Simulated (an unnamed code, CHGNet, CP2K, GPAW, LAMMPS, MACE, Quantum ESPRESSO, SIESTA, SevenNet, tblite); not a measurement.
# Running glassy 73SiO2-27K2O (mol %) (90 atoms) with GPAW

Aim: run glassy 73SiO2-27K2O (mol %) (90 atoms) in GPAW and see how near its forces come to a plane-wave reference.

Calculated with GPAW 26.7.0; the method is named at each step.

### Step 1. The structure

The cell holds 90 atoms: 22 Si, 16 K and 52 O. Its edges and angles: a = 11.429 Å, b = 11.429 Å, c = 11.429 Å, α = 90.0°, β = 90.0°, γ = 90.0°. 90 atoms (22 Si, 16 K, 52 O) placed at random at 2.4 g/cm³, melted at 4000 K for 10 ps at fixed volume with the Morse and Coulomb pair potential with partial charges (Pedone, Malavasi, Menziani, Cormack and Segre, J. Phys. Chem. B 110, 11780 (2006)). Quenched from 4000 K to 300 K at 50 K/ps and fixed volume, held 10 ps at zero pressure.

The yardstick, on the same geometry:

* method: Kohn-Sham DFT, PBE, PAW, plane waves (unnamed code); cutoff 420 eV, Γ point, fermi-dirac smearing of 0.05 eV; PAW set soft_2
* r.m.s. force component: 1.255 eV/Å
* longest force: 5.27 eV/Å
* pressure: 4.491 GPa
* gap (highest filled to lowest empty level): 0.8224 eV
* SCF cycles: 11
* time: 24 s on 4 threads of Arm Neoverse V1, shared host
* CPU time: 91 s

### Step 2. PBE, LCAO dzp, h 0.18 Å

Method: Kohn-Sham DFT, PBE, PAW, atomic orbitals (dzp).

run.py reads:

```python
import numpy as np
from ase.io import read
from gpaw import GPAW, FermiDirac

atoms = read("structure.xyz")
atoms.calc = GPAW(
    mode="lcao",
    basis="dzp",
    h=0.18,
    xc="PBE",
    kpts={"size": (1, 1, 1), "gamma": True},
    occupations=FermiDirac(0.05),
    maxiter=200,
    symmetry={"point_group": False},
    txt="gpaw.txt",
)
energy = atoms.get_potential_energy(force_consistent=True)
forces = atoms.get_forces()
print(f"energy {energy:.6f} eV")
print("forces (eV/A)")
for i, (a, f) in enumerate(zip(atoms, forces)):
    print(f"{i:4d} {a.symbol:2s} {f[0]:10.5f} {f[1]:10.5f} {f[2]:10.5f}")
print(f"Fermi level {atoms.calc.get_fermi_level():.4f} eV")
for k in range(len(atoms.calc.get_ibz_k_points())):
    for s in range(atoms.calc.get_number_of_spins()):
        e = atoms.calc.get_eigenvalues(kpt=k, spin=s)
        n = np.searchsorted(e, atoms.calc.get_fermi_level())
        print(f"k {k} spin {s} levels about the Fermi level:", np.round(e[max(n - 6, 0):n], 4).tolist(), "|", np.round(e[n:n + 6], 4).tolist())
```

structure.xyz reads:

```xyz
90
Lattice="11.42927 0.00000 0.00000 0.00000 11.42927 0.00000 0.00000 0.00000 11.42927" Properties=species:S:1:pos:R:3 pbc="T T T"
Si 8.64853 7.52149 7.48400
Si 3.18054 11.23280 11.19623
Si 8.75242 10.56065 6.55732
Si 6.31421 7.86802 3.11253
Si 6.81573 10.71483 4.14814
Si 8.84523 2.61227 11.32298
Si 7.21781 7.52126 0.08389
Si 6.12997 10.50876 11.02353
Si 3.33872 6.86156 3.29014
Si 6.96557 3.29414 5.10820
Si 4.18483 4.92647 5.62537
Si 6.48794 0.50449 8.17867
Si 6.30016 3.35312 9.66642
Si 7.02317 1.77519 2.23659
Si 2.17453 4.50485 1.77371
Si 4.44656 2.58256 0.65547
Si 6.06151 6.31033 9.03381
Si 4.37432 10.55882 6.17306
Si 10.14542 7.51429 10.31880
Si 9.40640 5.16397 5.43187
Si 3.98722 7.55840 7.33439
Si 11.35212 4.54839 10.91027
K 10.37321 2.90418 3.19585
K 1.12521 9.52824 8.80008
K 3.11230 2.09670 8.34691
K 0.17270 1.10875 8.58052
K 2.52610 8.08655 0.10503
K 1.02589 5.77430 4.85138
K 1.05961 2.25877 5.46902
K 2.83789 10.38806 3.10030
K 9.08353 10.39206 9.76563
K 9.08421 2.96624 7.83374
K 0.97937 5.32604 7.71361
K 8.09387 5.17312 2.06447
K 10.83666 11.16365 0.63947
K 0.96932 9.25771 5.68583
K 3.70777 2.24894 4.04768
K 11.27555 7.81248 2.12104
O 8.09169 10.65425 5.05859
O 3.62685 1.28339 0.36231
O 7.08980 1.90400 5.86242
O 9.87798 5.71898 3.99144
O 6.33159 2.04653 8.66922
O 10.21274 10.96776 6.64223
O 8.08712 4.27020 5.46102
O 4.42221 8.95358 6.75653
O 10.05844 3.74926 0.24470
O 4.57639 10.35263 11.33566
O 11.00730 8.75494 10.74854
O 5.16500 0.10904 7.25587
O 6.13729 4.69697 8.85894
O 2.95938 11.16354 5.71086
O 7.18787 2.98933 3.44558
O 3.48753 3.59279 1.32900
O 9.62367 7.63087 8.86248
O 8.37491 2.18082 1.42477
[... 30 atom lines left out ...]
O 4.74292 7.19233 8.73265
O 0.23099 3.65554 9.70471
O 3.72308 5.64549 4.19911
O 8.86660 7.35314 11.28092
```

The run is started by

```bash
$ OMP_NUM_THREADS=1 python run.py > output.txt
```

Log:

```text
energy -563.457767 eV
forces (eV/A)
   0 Si   -0.31859   -0.97987    1.49945
   1 Si    0.37545    0.87192   -1.25031
   2 Si   -2.79927   -0.14270   -2.58493
   3 Si    0.45364   -3.87193    0.53318
   4 Si   -1.57494   -2.34078   -0.13222
   5 Si    1.75438    0.38445    0.75314
   6 Si    1.78537    0.67706   -2.42593
   7 Si    0.58971   -1.51149    1.47103
   8 Si    0.51109    0.97847   -1.45459
   9 Si   -3.40877   -4.35490   -1.56876
  10 Si    0.79227    0.71207   -0.23060
  11 Si   -3.23133   -1.35708    0.31269
  12 Si    1.21874   -2.37633    1.92456
  13 Si   -0.02854    0.89686    0.60260
  14 Si   -0.05735   -1.47948   -1.94802
  15 Si    0.74404   -1.22486   -0.65417
  16 Si    1.60930    1.44462    0.04502
  17 Si    0.89683   -0.96953    2.28807
  18 Si    0.63688   -2.38090    2.13359
  19 Si    1.64673    1.95281   -1.66724
  20 Si   -1.82946   -1.84837   -0.76375
  21 Si   -2.20805   -1.05326    0.90378
  22 K    -0.39989    0.65070   -0.25808
  23 K     0.47642   -0.58311   -0.08525
[...]
82 O     0.00700    0.29603   -1.95758
  83 O    -0.65678    3.07032   -1.38808
  84 O     2.24537    2.23496    2.90863
  85 O    -0.88481   -0.12273   -0.22526
  86 O    -0.15335    0.12277    2.59294
  87 O     1.21960   -2.30505   -4.38812
  88 O     0.27093   -2.91239    0.92765
  89 O    -1.38043   -0.36748    1.80766
Fermi level 4.0424 eV
k 0 spin 0 levels about the Fermi level: [2.7945, 2.9633, 3.0325, 3.1536, 3.5462, 3.8105] | [4.2741, 5.5036, 5.9684, 6.5144, 6.6454, 7.02]
```

gpaw.txt:

```text
Input parameters:
  mode=LCAO(),
  basis={'default': 'dzp'},
  h=0.18,
  kpts=MonkhorstPack(size=(1, 1, 1), gamma=True),
  maxiter=200,
  occupations=Occupations(name='fermi-dirac', width=0.05, fixmagmom=False),
  symmetry=Symmetry(point_group=False),
  xc=XC(name='PBE')
Unit cell  # Å
| periodic |         x |         y |         z |   lengths |    angles |
|----------|-----------|-----------|-----------|-----------|-----------|
|      yes | 11.429270 |  0.000000 |  0.000000 | 11.429270 | 90.000000 |
|      yes |  0.000000 | 11.429270 |  0.000000 | 11.429270 | 90.000000 |
|      yes |  0.000000 |  0.000000 | 11.429270 | 11.429270 | 90.000000 |
Number of symmetries: 1
Symmetry operations  # r_c * U_cc + t_c -> r_c
|   | kind |            matrix            |
|---|------|------------------------------|
| 0 |  E   |  1, 0, 0,  0, 1, 0,  0, 0, 1 |
BZ-sampling:
  Number of BZ points: 1
  Number of IBZ points: 1
  Monkhorst-Pack size: [1, 1, 1]
  Monkhorst-Pack shift: [0, 0, 0]
[... lines left out ...]
  MSR1-Mixer
occupation numbers:
  Fermi-Dirac:
    width: 0.0500  # eV
FastPoissonSolver using
    Stencil: 6*3+1=19 point O(h^6) finite-difference Laplacian
xc functional:
  name: PBE with 2 nearest neighbor stencil
interpolation: tri-quintic # 5. degree polynomial
convergence criteria:
- Maximum [total energy] change in last 3 cyles: 0.0005 eV / valence electron
- Maximum integral of absolute [dens]ity change: 0.0001 electrons / valence electron
- Maximum integral of absolute [eigenst]ate change: 4e-08 eV^2 / valence electron
maximum number of iterations: 200
SCF iterations
|iter     |      energy | eigst |  dens |
|---------|-------------|-------|-------|
|iter:   1| -625.054761 |      c|       |
|iter:   2| -609.533381 |      c| -0.85 |
|iter:   3| -563.298870 |      c| -0.90 |
|iter:   4| -563.377921 |      c| -1.47 |
|iter:   5| -563.507567c|      c| -1.77 |
|iter:   6| -563.524924c|      c| -2.19 |
|iter:   7| -563.468033c|      c| -2.64 |
|iter:   8| -563.453383c|      c| -2.95 |
|iter:   9| -563.451578c|      c| -3.33 |
|iter:  10| -563.452241c|      c| -3.79 |
|iter:  11| -563.452321c|      c| -4.23c|
Converged in 11 steps
Energy contributions relative to reference atoms: (reference = -541739.944659)
Energy contributions:
  Kinetic:         764.125810
  Coulomb:        -638.086852
  Zero:              7.132636
  External:          0.000000
  Xc:             -696.618468
  Entropy:          -0.010893
  Spinorbit:         0.000000
  ----------------------------
  Free energy:    -563.457767
  Extrapolated:   -563.452321
dipole moment: (18.965362, 98.048814, 13.346338)  # |e|*Ang
Fermi level: 4.042
Eigenvalues  # (at kpt = [0.000, 0.000, 0.000])
| band index |      eig [eV] | occ [0-2] |
|------------|---------------|-----------|
|          0 |       -29.106 |     2.000 |
|        ... |               |           |
|        264 |         2.256 |     2.000 |
|        265 |         2.704 |     2.000 |
[...]
|        279 |         7.506 |     0.000 |
|        ... |               |           |
|        330 |        11.176 |     0.000 |
Gap: 0.464 eV
Transition (v -> c):
  (s=0, k=0, n=271, [0.00, 0.00, 0.00]) -> (s=0, k=0, n=272, [0.00, 0.00, 0.00])
No difference between direct/indirect transitions
```

Banners, paths, timers and routine set-up lines are dropped from the logs unmarked, and long logs keep their key lines alone; longer cuts are marked.

Against the reference:

```yaml
r_m_s_force_component: 1.496 eV/Å
r_m_s_difference_of_force_components: 330.8 meV/Å
longest_difference_of_force_vectors: 1308 meV/Å
force_difference_over_r_m_s_force: 26.35 %
slope_of_forces_against_the_reference_s: 1.176
correlation_of_force_components: 0.9864
spacing_of_highest_filled_and_lowest_empty_level: 0.4636 eV
gap_difference: -0.3588 eV
```

This run lies far from the reference in forces at the same functional.

Length of the force difference by element (eV/Å):

```csv
element,atoms,mean,most
K,16,0.19,0.35
O,52,0.67,1.3
Si,22,0.30,0.60
```

Levels nearest the highest filled one (eV from it): -1.02, -0.85, -0.78, -0.66, -0.26, 0.00, 0.46, 1.69, 2.16, 2.70, 2.83, 3.21.

The surroundings of Si21, picked at random, nearest first, numbered as they follow in the input and with coordinates relative to it.

```csv
atom,x,y,z,distance (Å),Fx,Fy,Fz (eV/Å)
Si21,0.00,0.00,0.00,0.00,-1.83,-1.85,-0.76
O46,0.43,1.40,-0.58,1.57,1.25,3.84,-1.40
O62,-1.59,0.02,0.07,1.59,-2.38,0.14,0.77
O67,0.46,-1.34,-0.81,1.63,1.57,0.59,0.34
O87,0.76,-0.37,1.40,1.63,-0.15,0.12,2.59
Si17,2.07,-1.25,1.70,2.96,1.61,1.44,0.05
Si11,0.20,-2.63,-1.71,3.14,0.79,0.71,-0.23
Si18,0.39,3.00,-1.16,3.24,0.90,-0.97,2.29
O86,3.29,-0.57,0.82,3.43,-0.88,-0.12,-0.23
```

Atoms are counted from 1 here, from 0 in the log.

Forces lie 26 % from the reference's.

### Step 3. PBE, LCAO szp(dzp), h 0.18 Å

Method: Kohn-Sham DFT, PBE, PAW, atomic orbitals (szp(dzp)).

Edit run.py of step 2 so:

```diff
@@ -7,3 +7,3 @@
     mode="lcao",
-    basis="dzp",
+    basis="szp(dzp)",
     h=0.18,
```

structure.xyz is that of step 2.

Log:

```text
energy -538.046578 eV
forces (eV/A)
   0 Si   -0.27809   -1.06702    1.50275
   1 Si   -0.20609    0.66625   -1.35935
   2 Si   -2.12000   -0.03924   -2.38821
   3 Si    0.68216   -4.20224    0.97438
   4 Si   -1.56564   -2.19172   -0.12209
   5 Si    2.03661    0.04980    0.54276
   6 Si    1.73849    0.90968   -2.11652
   7 Si    0.93983   -0.82446    1.91617
   8 Si    0.10046    1.20660   -1.22708
   9 Si   -3.22465   -4.95809   -1.28043
  10 Si    0.53448    0.30138    0.10609
  11 Si   -3.26790   -1.37141    0.34098
  12 Si    1.21838   -2.42644    1.91821
  13 Si   -0.02011    0.92458    0.39917
  14 Si   -0.32179   -1.51138   -1.57994
  15 Si    0.41877   -1.31151   -0.55440
  16 Si    1.65409    1.61367    0.05406
  17 Si    0.53101   -0.83363    2.14726
  18 Si    0.82206   -2.07009    2.20722
  19 Si    2.12101    1.62238   -1.95232
  20 Si   -2.31713   -1.70089   -0.97567
  21 Si   -2.06579   -1.22325    0.50400
  22 K    -0.50508    0.51927   -0.36170
  23 K     0.47494   -0.64071   -0.11370
[...]
82 O     0.06178    0.28820   -2.04643
  83 O    -0.54155    2.76462   -1.40873
  84 O     2.15037    1.94539    2.73779
  85 O    -0.89721   -0.11650   -0.25767
  86 O    -0.11829    0.11070    2.85147
  87 O     1.18206   -2.15821   -4.21849
  88 O     0.25660   -2.85491    0.75493
  89 O    -1.35135   -0.41680    1.85991
Fermi level 4.1992 eV
k 0 spin 0 levels about the Fermi level: [3.1791, 3.3838, 3.4268, 3.5784, 3.8161, 4.0384] | [4.3594, 5.593, 6.123, 6.7129, 6.8405, 7.1607]
```

gpaw.txt:

```text
Input parameters:
  mode=LCAO(),
  basis={'default': 'szp(dzp)'},
  h=0.18,
  kpts=MonkhorstPack(size=(1, 1, 1), gamma=True),
  maxiter=200,
  occupations=Occupations(name='fermi-dirac', width=0.05, fixmagmom=False),
  symmetry=Symmetry(point_group=False),
  xc=XC(name='PBE')
Unit cell  # Å
| periodic |         x |         y |         z |   lengths |    angles |
[... lines left out ...]
  Fermi-Dirac:
[... lines left out ...]
convergence criteria:
- Maximum [total energy] change in last 3 cyles: 0.0005 eV / valence electron
[... lines left out ...]
Converged in 15 steps
[... lines left out ...]
  Free energy:    -538.046578
  Extrapolated:   -538.029965
dipole moment: (18.797268, 98.378485, 13.458355)  # |e|*Ang
Fermi level: 4.199
Eigenvalues  # (at kpt = [0.000, 0.000, 0.000])
| band index |      eig [eV] | occ [0-2] |
|------------|---------------|-----------|
|          0 |       -29.343 |     2.000 |
|        ... |               |           |
|        264 |         2.625 |     2.000 |
|        265 |         3.097 |     2.000 |
[...]
|        279 |         7.751 |     0.000 |
|        ... |               |           |
|        330 |        11.613 |     0.000 |
Gap: 0.321 eV
Transition (v -> c):
  (s=0, k=0, n=271, [0.00, 0.00, 0.00]) -> (s=0, k=0, n=272, [0.00, 0.00, 0.00])
No difference between direct/indirect transitions
```

Against the reference:

| Item | Value |
| --- | --- |
| r.m.s. force component | 1.468 eV/Å |
| r.m.s. difference of force components | 335.6 meV/Å |
| longest difference of force vectors | 1069 meV/Å |
| force difference over r.m.s. force | 26.74 % |
| slope of forces against the reference's | 1.148 |
| correlation of force components | 0.9818 |
| gap (highest filled to lowest empty level) | 0.321 eV |
| gap difference | -0.5014 eV |

This is a coarse setting, run to see what it loses.

Against the first run (26 %), the force difference from the reference is 27 %, with 842 basis functions against 1266.

### Step 4. LDA, LCAO dzp, h 0.18 Å

Method: Kohn-Sham DFT, LDA, PAW, atomic orbitals (dzp).

Edit run.py of step 3 so:

```diff
@@ -7,5 +7,5 @@
     mode="lcao",
-    basis="szp(dzp)",
+    basis="dzp",
     h=0.18,
-    xc="PBE",
+    xc="LDA",
     kpts={"size": (1, 1, 1), "gamma": True},
```

structure.xyz is that of step 3.

Log:

```text
energy -623.858071 eV
forces (eV/A)
   0 Si   -0.28595   -0.95984    1.54545
   1 Si    0.37933    0.84832   -1.18215
   2 Si   -2.73866   -0.17031   -2.48845
   3 Si    0.41768   -3.77376    0.52545
   4 Si   -1.53098   -2.31262   -0.12406
   5 Si    1.72231    0.37920    0.74479
   6 Si    1.78090    0.63942   -2.39440
   7 Si    0.55810   -1.41287    1.36664
   8 Si    0.44874    0.93886   -1.39995
   9 Si   -3.31018   -4.29396   -1.54476
  10 Si    0.72803    0.70392   -0.22073
  11 Si   -3.19243   -1.35680    0.32155
  12 Si    1.22407   -2.34379    1.87670
  13 Si   -0.06821    0.92542    0.62759
  14 Si   -0.08328   -1.47805   -1.90459
  15 Si    0.74487   -1.25552   -0.62254
  16 Si    1.64691    1.44532    0.05977
  17 Si    0.95038   -0.91296    2.19798
  18 Si    0.57630   -2.32737    2.09920
  19 Si    1.67999    1.88352   -1.62324
  20 Si   -1.77452   -1.82588   -0.75822
  21 Si   -2.15424   -1.06673    0.87877
  22 K    -0.40482    0.83714   -0.27711
  23 K     0.49388   -0.54814   -0.00632
[...]
82 O     0.09637    0.32682   -1.79566
  83 O    -0.63941    2.97484   -1.23951
  84 O     1.99739    2.05355    2.67529
  85 O    -0.80721   -0.15074   -0.11922
  86 O     0.06241   -0.04326    2.15305
  87 O     1.05271   -1.97034   -3.97207
  88 O     0.16046   -2.68672    1.01260
  89 O    -1.43126   -0.25933    1.54348
Fermi level 3.6026 eV
k 0 spin 0 levels about the Fermi level: [2.3848, 2.5472, 2.625, 2.7442, 3.1165, 3.3781] | [3.8268, 4.9695, 5.4415, 5.9905, 6.093, 6.414]
```

gpaw.txt:

```text
Input parameters:
  mode=LCAO(),
  basis={'default': 'dzp'},
  h=0.18,
  kpts=MonkhorstPack(size=(1, 1, 1), gamma=True),
  maxiter=200,
  occupations=Occupations(name='fermi-dirac', width=0.05, fixmagmom=False),
  symmetry=Symmetry(point_group=False),
  xc=XC(name='LDA')
Unit cell  # Å
| periodic |         x |         y |         z |   lengths |    angles |
[... lines left out ...]
  Fermi-Dirac:
[... lines left out ...]
convergence criteria:
- Maximum [total energy] change in last 3 cyles: 0.0005 eV / valence electron
[... lines left out ...]
Converged in 11 steps
[... lines left out ...]
  Free energy:    -623.858071
  Extrapolated:   -623.851927
dipole moment: (19.202910, 98.336486, 13.448618)  # |e|*Ang
Fermi level: 3.603
Eigenvalues  # (at kpt = [0.000, 0.000, 0.000])
| band index |      eig [eV] | occ [0-2] |
|------------|---------------|-----------|
|          0 |       -28.979 |     2.000 |
|        ... |               |           |
|        264 |         1.867 |     2.000 |
|        265 |         2.295 |     2.000 |
[...]
|        279 |         6.938 |     0.000 |
|        ... |               |           |
|        330 |        10.579 |     0.000 |
Gap: 0.449 eV
Transition (v -> c):
  (s=0, k=0, n=271, [0.00, 0.00, 0.00]) -> (s=0, k=0, n=272, [0.00, 0.00, 0.00])
No difference between direct/indirect transitions
```

Numbers from this run, and their distance from the reference:

```yaml
r_m_s_force_component: 1.394 eV/Å
r_m_s_difference_of_force_components: 193.4 meV/Å
longest_difference_of_force_vectors: 811.7 meV/Å
force_difference_over_r_m_s_force: 15.41 %
slope_of_forces_against_the_reference_s: 1.105
correlation_of_force_components: 0.9949
spacing_of_highest_filled_and_lowest_empty_level: 0.4487 eV
gap_difference: -0.3737 eV
```

Against the first run (26 %), the force difference from the reference is 15 %; another functional landing nearer a PBE reference means that errors partly cancel.

[end of part 1 of 2]

[Also dropped from logs without a mark: logging warnings of Python, and SIESTA's first energy breakdown and zero terms.]

[Logs are printed without paths, hosts, clocks, repeated set-up lines and the standing remarks that a program may print on its own settings, such as how far it seeks lower states.]

[Hosts, paths, dates, database ids (printed as entryN), source tags and the programs' standing remarks are cut or masked in the printed files.]

[This study's Quantum ESPRESSO runs used version 7.5.]
